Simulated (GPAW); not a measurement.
## Energy-loss spectra of TiTe2 at finite momentum

What would EELS show for TiTe2 at finite q?

Method: DFT, PBE, plane-wave PAW (GPAW data sets), scalar-relativistic, RPA, finite momentum transfer, in GPAW 26.7.0.

### Step 1. Set-up

It takes space group P-3m1 (No. 164, trigonal). The conventional cell has a = 3.777 Å, b = 3.777 Å, c = 6.498 Å, α = 90.00°, β = 90.00°, γ = 120.00°. Te has 3 Ti at 2.77 Å nearest. Ti has 6 Te at 2.77 Å nearest. Farther neighbours and most contacts between anions are not listed.

### Step 2. Ground state

First the ground state: is it a metal or has it a gap?

This step: DFT, PBE, plane-wave PAW (GPAW data sets), scalar-relativistic, ground state (GPAW 26.7.0).

Input file gs.py:

```python
from ase import Atoms
from ase.dft.bandgap import bandgap
from gpaw import GPAW, PW, FermiDirac

atoms = Atoms(['Te', 'Te', 'Ti'],
              cell=[[3.777000000004, 0.000000000000, 0.000000000000],
                    [-1.888500000002, 3.270977950097, 0.000000000000],
                    [0.000000000000, 0.000000000000, 6.498000000000]],
              scaled_positions=[[0.333333333333, 0.666666666667, 0.737200000000],
                                [0.666666666667, 0.333333333333, 0.262800000000],
                                [0.000000000000, 0.000000000000, 0.000000000000]],
              pbc=[True, True, True])
atoms.calc = GPAW(mode=PW(450), xc='PBE', kpts={'size': (7, 7, 4), 'gamma': True},
                  occupations=FermiDirac(0.05), maxiter=150, txt='gs.txt')
print('energy (eV)', atoms.get_potential_energy())
print('Fermi level (eV)', atoms.calc.get_fermi_level())
print('valence electrons', atoms.calc.get_number_of_electrons())
print('gap (eV)', bandgap(atoms.calc, output=None)[0])
print('direct gap (eV)', bandgap(atoms.calc, direct=True, output=None)[0])
atoms.calc.write('gs.gpw')
```

Launch:

```
$ OMP_NUM_THREADS=1 python gs.py
```

Numbers of over 12 decimals in the logs are rounded to 6 here.

The program printed:

```text
__  _  _
 | _ |_)|_||  |
 |__||  | ||/\| - 26.7.0

Versions:
  Python: 3.12.14
  ASE:    3.29.0
  Numpy:  2.5.5
  Scipy:  1.18.1
  Libxc:  7.0.0

Input parameters:
  mode=PW(ecut=450.000000),
  kpts=MonkhorstPack(size=(7, 7, 4), gamma=True),
  maxiter=150,
  occupations=Occupations(name='fermi-dirac', width=0.05, fixmagmom=False),
  xc=XC(name='PBE')

Diagonalizing LCAO Hamiltonian
Converting LCAO to pw mode

[...]
| band index |      eig [eV] | occ [0-2] |
|          0 |       -50.816 |     2.000 |
|          1 |       -27.078 |     2.000 |
|          2 |       -27.078 |     2.000 |
[...]
|         16 |         9.719 |     0.000 |
|        ... |               |           |
|         18 |        12.600 |     0.000 |

No gap
No difference between direct/indirect transitions

--- standard output ---
energy (eV) -15.146091
Fermi level (eV) 6.634265
valence electrons 24.0
gap (eV) 0.0
direct gap (eV) 0.0
[key lines of the parts left out:]
Converged in 11 steps
Free energy:     -15.151430
dipole moment: (-6.004331, -10.399806, -20.659859)  # |e|*Ang
```

It took 13 s on 1 thread of Arm Neoverse V2, shared host; peak memory 0.16 GiB.

This step gave:

```
energy       : -15.15 eV
Fermi energy : 6.634 eV
electrons    : 24
```

There are states at the Fermi level within the smearing, so the occupations stay smeared.

### Step 3. Bands for the response

The response needs many more empty bands than the density does.

This step: DFT, PBE, plane-wave PAW (GPAW data sets), scalar-relativistic, bands at fixed density (GPAW 26.7.0).

Input file nscf.py:

```python
from ase.dft.bandgap import bandgap
from gpaw import GPAW, FermiDirac

calc = GPAW('gs.gpw').fixed_density(kpts={'size': (14, 14, 8), 'gamma': True}, nbands=57, convergence={'bands': 51},
                                    occupations=FermiDirac(0.05), txt='nscf.txt')
print('gap (eV)', bandgap(calc, output=None)[0])
print('direct gap (eV)', bandgap(calc, direct=True, output=None)[0])
print('top band over the Fermi level (eV)', min(calc.get_eigenvalues(kpt=k)[50] for k in range(len(calc.get_ibz_k_points()))) - calc.get_fermi_level())
calc.write('full.gpw', mode='all')
```

Launch:

```
$ OMP_NUM_THREADS=1 python nscf.py
```

The program printed:

```text
Diagonalizing LCAO Hamiltonian
Converting LCAO to pw mode
convergence criteria:
- Maximum integral of absolute [eigenst]ate change: 4e-08 eV^2 / valence electron
maximum number of iterations: 150

SCF iterations
|iter     |      energy | eigst |  dens |
|iter:   1||             | +3.56 |       |
|iter:   2||             | +2.29 |       |
|iter:   3||             | +1.30 |       |
[...]
|iter:  13||             | -6.51 |       |
|iter:  14||             | -7.03 |       |
|iter:  15||             | -7.42c|       |
SCF steps: 15
  __  _  _
 | _ |_)|_||  |
 |__||  | ||/\| - 26.7.0

Versions:
  Python: 3.12.14
  ASE:    3.29.0
  Numpy:  2.5.5
  Scipy:  1.18.1
  Libxc:  7.0.0

Input parameters:
  mode=PW(ecut=450.000000),
  convergence={'bands': 51},
  gpts=array([20, 20, 32]),
  kpts=MonkhorstPack(size=(14, 14, 8), gamma=True),
  maxiter=150,
  nbands=57,
  occupations=Occupations(name='fermi-dirac', width=0.05, fixmagmom=False),
  parallel={},
  xc=XC(name='PBE')

--- standard output ---
gap (eV) 0.0
direct gap (eV) 0.0
top band over the Fermi level (eV) 26.367556
```

Run time: 4.5 min. Hardware: 1 thread; peak memory 0.48 GiB.

### Step 4. Loss at finite momentum

The inverse dielectric function at finite momentum is what electrons and inelastic X-rays measure.

This step: DFT, PBE, plane-wave PAW (GPAW data sets), scalar-relativistic, RPA, finite momentum transfer (GPAW 26.7.0).

Input file eels.py:

```python
import numpy as np
from gpaw.response.df import DielectricFunction

df = DielectricFunction('full.gpw', frequencies={'type': 'nonlinear', 'domega0': 0.03, 'omega2': 8},
                        ecut=50,
                        eta=0.15,
                        nbands=51,
                        txt='df.txt')
for i, q_c in enumerate([[0.0714285714, 0.0714285714, 0.0000000000], [0.1428571429, 0.1428571429, 0.0000000000], [0.3571428571, 0.3571428571, 0.0000000000], [0.5000000000, 0.5000000000, 0.0000000000], [0.7142857143, 0.7142857143, 0.0000000000], [1.0000000000, 1.0000000000, 0.0000000000]]):
    df.get_eels_spectrum(xc='RPA', q_c=np.array(q_c), filename=f'eels_{i}.csv')
```

Launch:

```
$ OMP_NUM_THREADS=1 python eels.py
```

The program printed:

```text
Using integrator: PointIntegrator
NonLinearFrequencyDescriptor(from 0.000 to 89.957 eV, 531 points)
Nonperiodic BCs:  [False False False]
Using integrator: PointIntegrator
NonLinearFrequencyDescriptor(from 0.000 to 89.957 eV, 531 points)
Nonperiodic BCs:  [False False False]
Using integrator: PointIntegrator

Calculating chi0 body with:
    Ground state adapter containing:
    Number of spins: 1
    Number of kpoints: 1568
    Number of irreducible kpoints: 168
    Number of completely occupied states: 9
    Number of partially occupied states: 13

    Linear response parametrization:
    q_c: [0.0714285714, 0.0714285714, 0.0]
    Number of frequency points: 531
    Planewave cutoff: 50.0
    Number of bands: 51
    Number of planewaves: 65
    Broadening (eta): 0.15

Integrating chi0 body.

Symmetries of q_c:
    Direct symmetries (Uq -> q): 2
    Indirect symmetries (TUq -> q): 0
In total 2 allowed symmetries.

798 groups of equivalent kpoints. 49.107143% reduction.

Integral kind: spectral function
```

Elapsed: 5 min, on 1 thread; peak memory 0.37 GiB.

Numbers from this step:

| Quantity | Value |
| --- | --- |
| centre of weight of the strongest loss peak in the window | 18.42 eV |

The momentum lies along (0.50, 0.87, 0.00); shown as far as the bands summed reach, 26 eV; sum at mesh points, not converged in k. Table of loss function −Im 1/ε(q,E) by energy loss; read off at these points:

```csv
energy loss (eV),q = 0.24 Å⁻¹,q = 0.48 Å⁻¹,q = 1.19 Å⁻¹,q = 1.66 Å⁻¹,q = 2.38 Å⁻¹
0.0,0,0,0,0,0
1.0,0.0227,0.0196,0.0137,0.00745,0.00649
2.0,0.0652,0.0511,0.0316,0.0252,0.0174
3.0,0.0974,0.0741,0.0598,0.0478,0.0395
4.0,0.110,0.102,0.0730,0.0689,0.0510
5.0,0.159,0.155,0.0889,0.0730,0.0615
6.0,0.251,0.221,0.0933,0.0702,0.0472
7.0,0.201,0.234,0.139,0.0839,0.0575
8.0,0.184,0.217,0.219,0.143,0.0673
9.0,0.242,0.221,0.232,0.163,0.0939
10.0,0.295,0.273,0.268,0.194,0.114
11.0,0.396,0.343,0.316,0.207,0.142
12.0,0.512,0.444,0.328,0.228,0.156
13.0,0.647,0.554,0.424,0.312,0.161
14.0,0.775,0.661,0.554,0.357,0.194
15.0,0.950,0.874,0.569,0.475,0.158
16.0,1.31,1.17,0.546,0.420,0.168
17.0,2.24,1.74,0.583,0.394,0.181
18.0,3.29,2.78,0.644,0.435,0.198
18.3,3.34,2.82,0.676,0.458,0.225
18.7,3.19,2.87,0.731,0.473,0.232
19.0,2.96,2.78,0.766,0.491,0.236
20.0,2.13,2.17,0.895,0.569,0.263
21.0,1.29,1.58,1.01,0.556,0.276
22.0,0.957,1.21,1.17,0.563,0.337
23.0,0.775,0.932,1.51,0.649,0.315
24.0,0.617,0.743,1.56,0.688,0.416
24.2,0.596,0.710,1.59,0.694,0.419
25.0,0.490,0.577,1.46,0.778,0.367
26.0,0.361,0.438,1.11,0.779,0.430
```

The loss function −Im 1/ε(q,E) (q = 0.24 Å⁻¹) has its highest peak at 18.3 eV.

### Step 5. Loss with ALDA

ALDA on top of RPA lets exchange and correlation respond too.

This step: DFT, PBE, plane-wave PAW (GPAW data sets), scalar-relativistic, linear-response TDDFT with the ALDA kernel, finite momentum transfer (GPAW 26.7.0).

Input file eels.py:

```python
import numpy as np
from gpaw.response.df import DielectricFunction

df = DielectricFunction('full.gpw', frequencies={'type': 'nonlinear', 'domega0': 0.03, 'omega2': 8},
                        ecut=50,
                        eta=0.15,
                        nbands=51,
                        txt='df.txt')
for i, q_c in enumerate([[0.2857142857, 0.0000000000, 0.0000000000], [0.5000000000, 0.0000000000, 0.0000000000]]):
    df.get_eels_spectrum(xc='ALDA', q_c=np.array(q_c), filename=f'eels_{i}.csv')
```

Launch:

```
$ OMP_NUM_THREADS=1 python eels.py
```

The program printed:

```text
Using integrator: PointIntegrator
NonLinearFrequencyDescriptor(from 0.000 to 89.957 eV, 531 points)
Nonperiodic BCs:  [False False False]
Using integrator: PointIntegrator
NonLinearFrequencyDescriptor(from 0.000 to 89.957 eV, 531 points)
Nonperiodic BCs:  [False False False]
Using integrator: PointIntegrator

Calculating chi0 body with:
    Ground state adapter containing:
    Number of spins: 1
    Number of kpoints: 1568
    Number of irreducible kpoints: 168
    Number of completely occupied states: 9
    Number of partially occupied states: 13

    Linear response parametrization:
    q_c: [0.2857142857, 0.0, 0.0]
    Number of frequency points: 531
    Planewave cutoff: 50.0
    Number of bands: 51
    Number of planewaves: 64
    Broadening (eta): 0.15

Integrating chi0 body.

Symmetries of q_c:
    Direct symmetries (Uq -> q): 2
    Indirect symmetries (TUq -> q): 0
In total 2 allowed symmetries.

840 groups of equivalent kpoints. 46.428571% reduction.

Integral kind: spectral function
```

It took 2 min on 1 thread; peak memory 0.82 GiB.

Read-outs, printed or worked out from the files:

| Item | Value |
| --- | --- |
| centre of weight of the strongest loss peak in the window | 18.85 eV |

The momentum lies along (0.87, 0.50, 0.00); shown as far as the bands summed reach, 26 eV; sum at mesh points, not converged in k. The loss function −Im 1/ε(q,E) by energy loss; read off at these points:

```csv
energy loss (eV),q = 0.55 Å⁻¹,q = 0.96 Å⁻¹
0.0,0,0
1.0,0.0156,0.00944
2.0,0.0494,0.0366
3.0,0.0754,0.0719
4.0,0.103,0.101
5.0,0.162,0.158
6.0,0.224,0.202
7.0,0.259,0.241
8.0,0.201,0.236
9.0,0.196,0.214
10.0,0.261,0.267
11.0,0.347,0.329
12.0,0.434,0.355
13.0,0.524,0.432
14.0,0.639,0.532
15.0,0.829,0.631
16.0,1.16,0.724
17.0,1.72,0.967
18.0,2.75,1.38
18.4,2.84,1.39
19.0,2.73,1.40
20.0,2.16,1.69
20.7,1.72,1.85
21.0,1.69,1.80
22.0,1.32,1.82
23.0,0.963,1.55
24.0,0.737,1.17
25.0,0.516,0.853
26.0,0.386,0.592
```

The loss function −Im 1/ε(q,E) (q = 0.55 Å⁻¹) has its highest peak at 18.4 eV.

### Step 6. What came out

```yaml
centre_of_weight_of_the_strongest_loss_peak_in_the_window: 18.4 eV
centre_of_weight_of_the_strongest_loss_peak_in_the_window: 18.9 eV
```

**Reading.** At q = 0.24 Å⁻¹ the loss function has distinct maxima near 18.2 eV. Heights and fine structure depend on the k-mesh and the broadening typed. Spin-orbit coupling is left out although heavy atoms are present. The window ends at 26 eV, and stronger loss can lie above it. 

[Machine, clock and banner lines and Python warnings are left out of the logs.]

[Logs are printed without paths, hosts, clocks, repeated set-up lines and the standing remarks that a program may print on its own settings, such as how far it seeks lower states.]

[Hosts, paths, dates, database ids (printed as entryN), source tags and the programs' standing remarks are cut or masked in the printed files.]
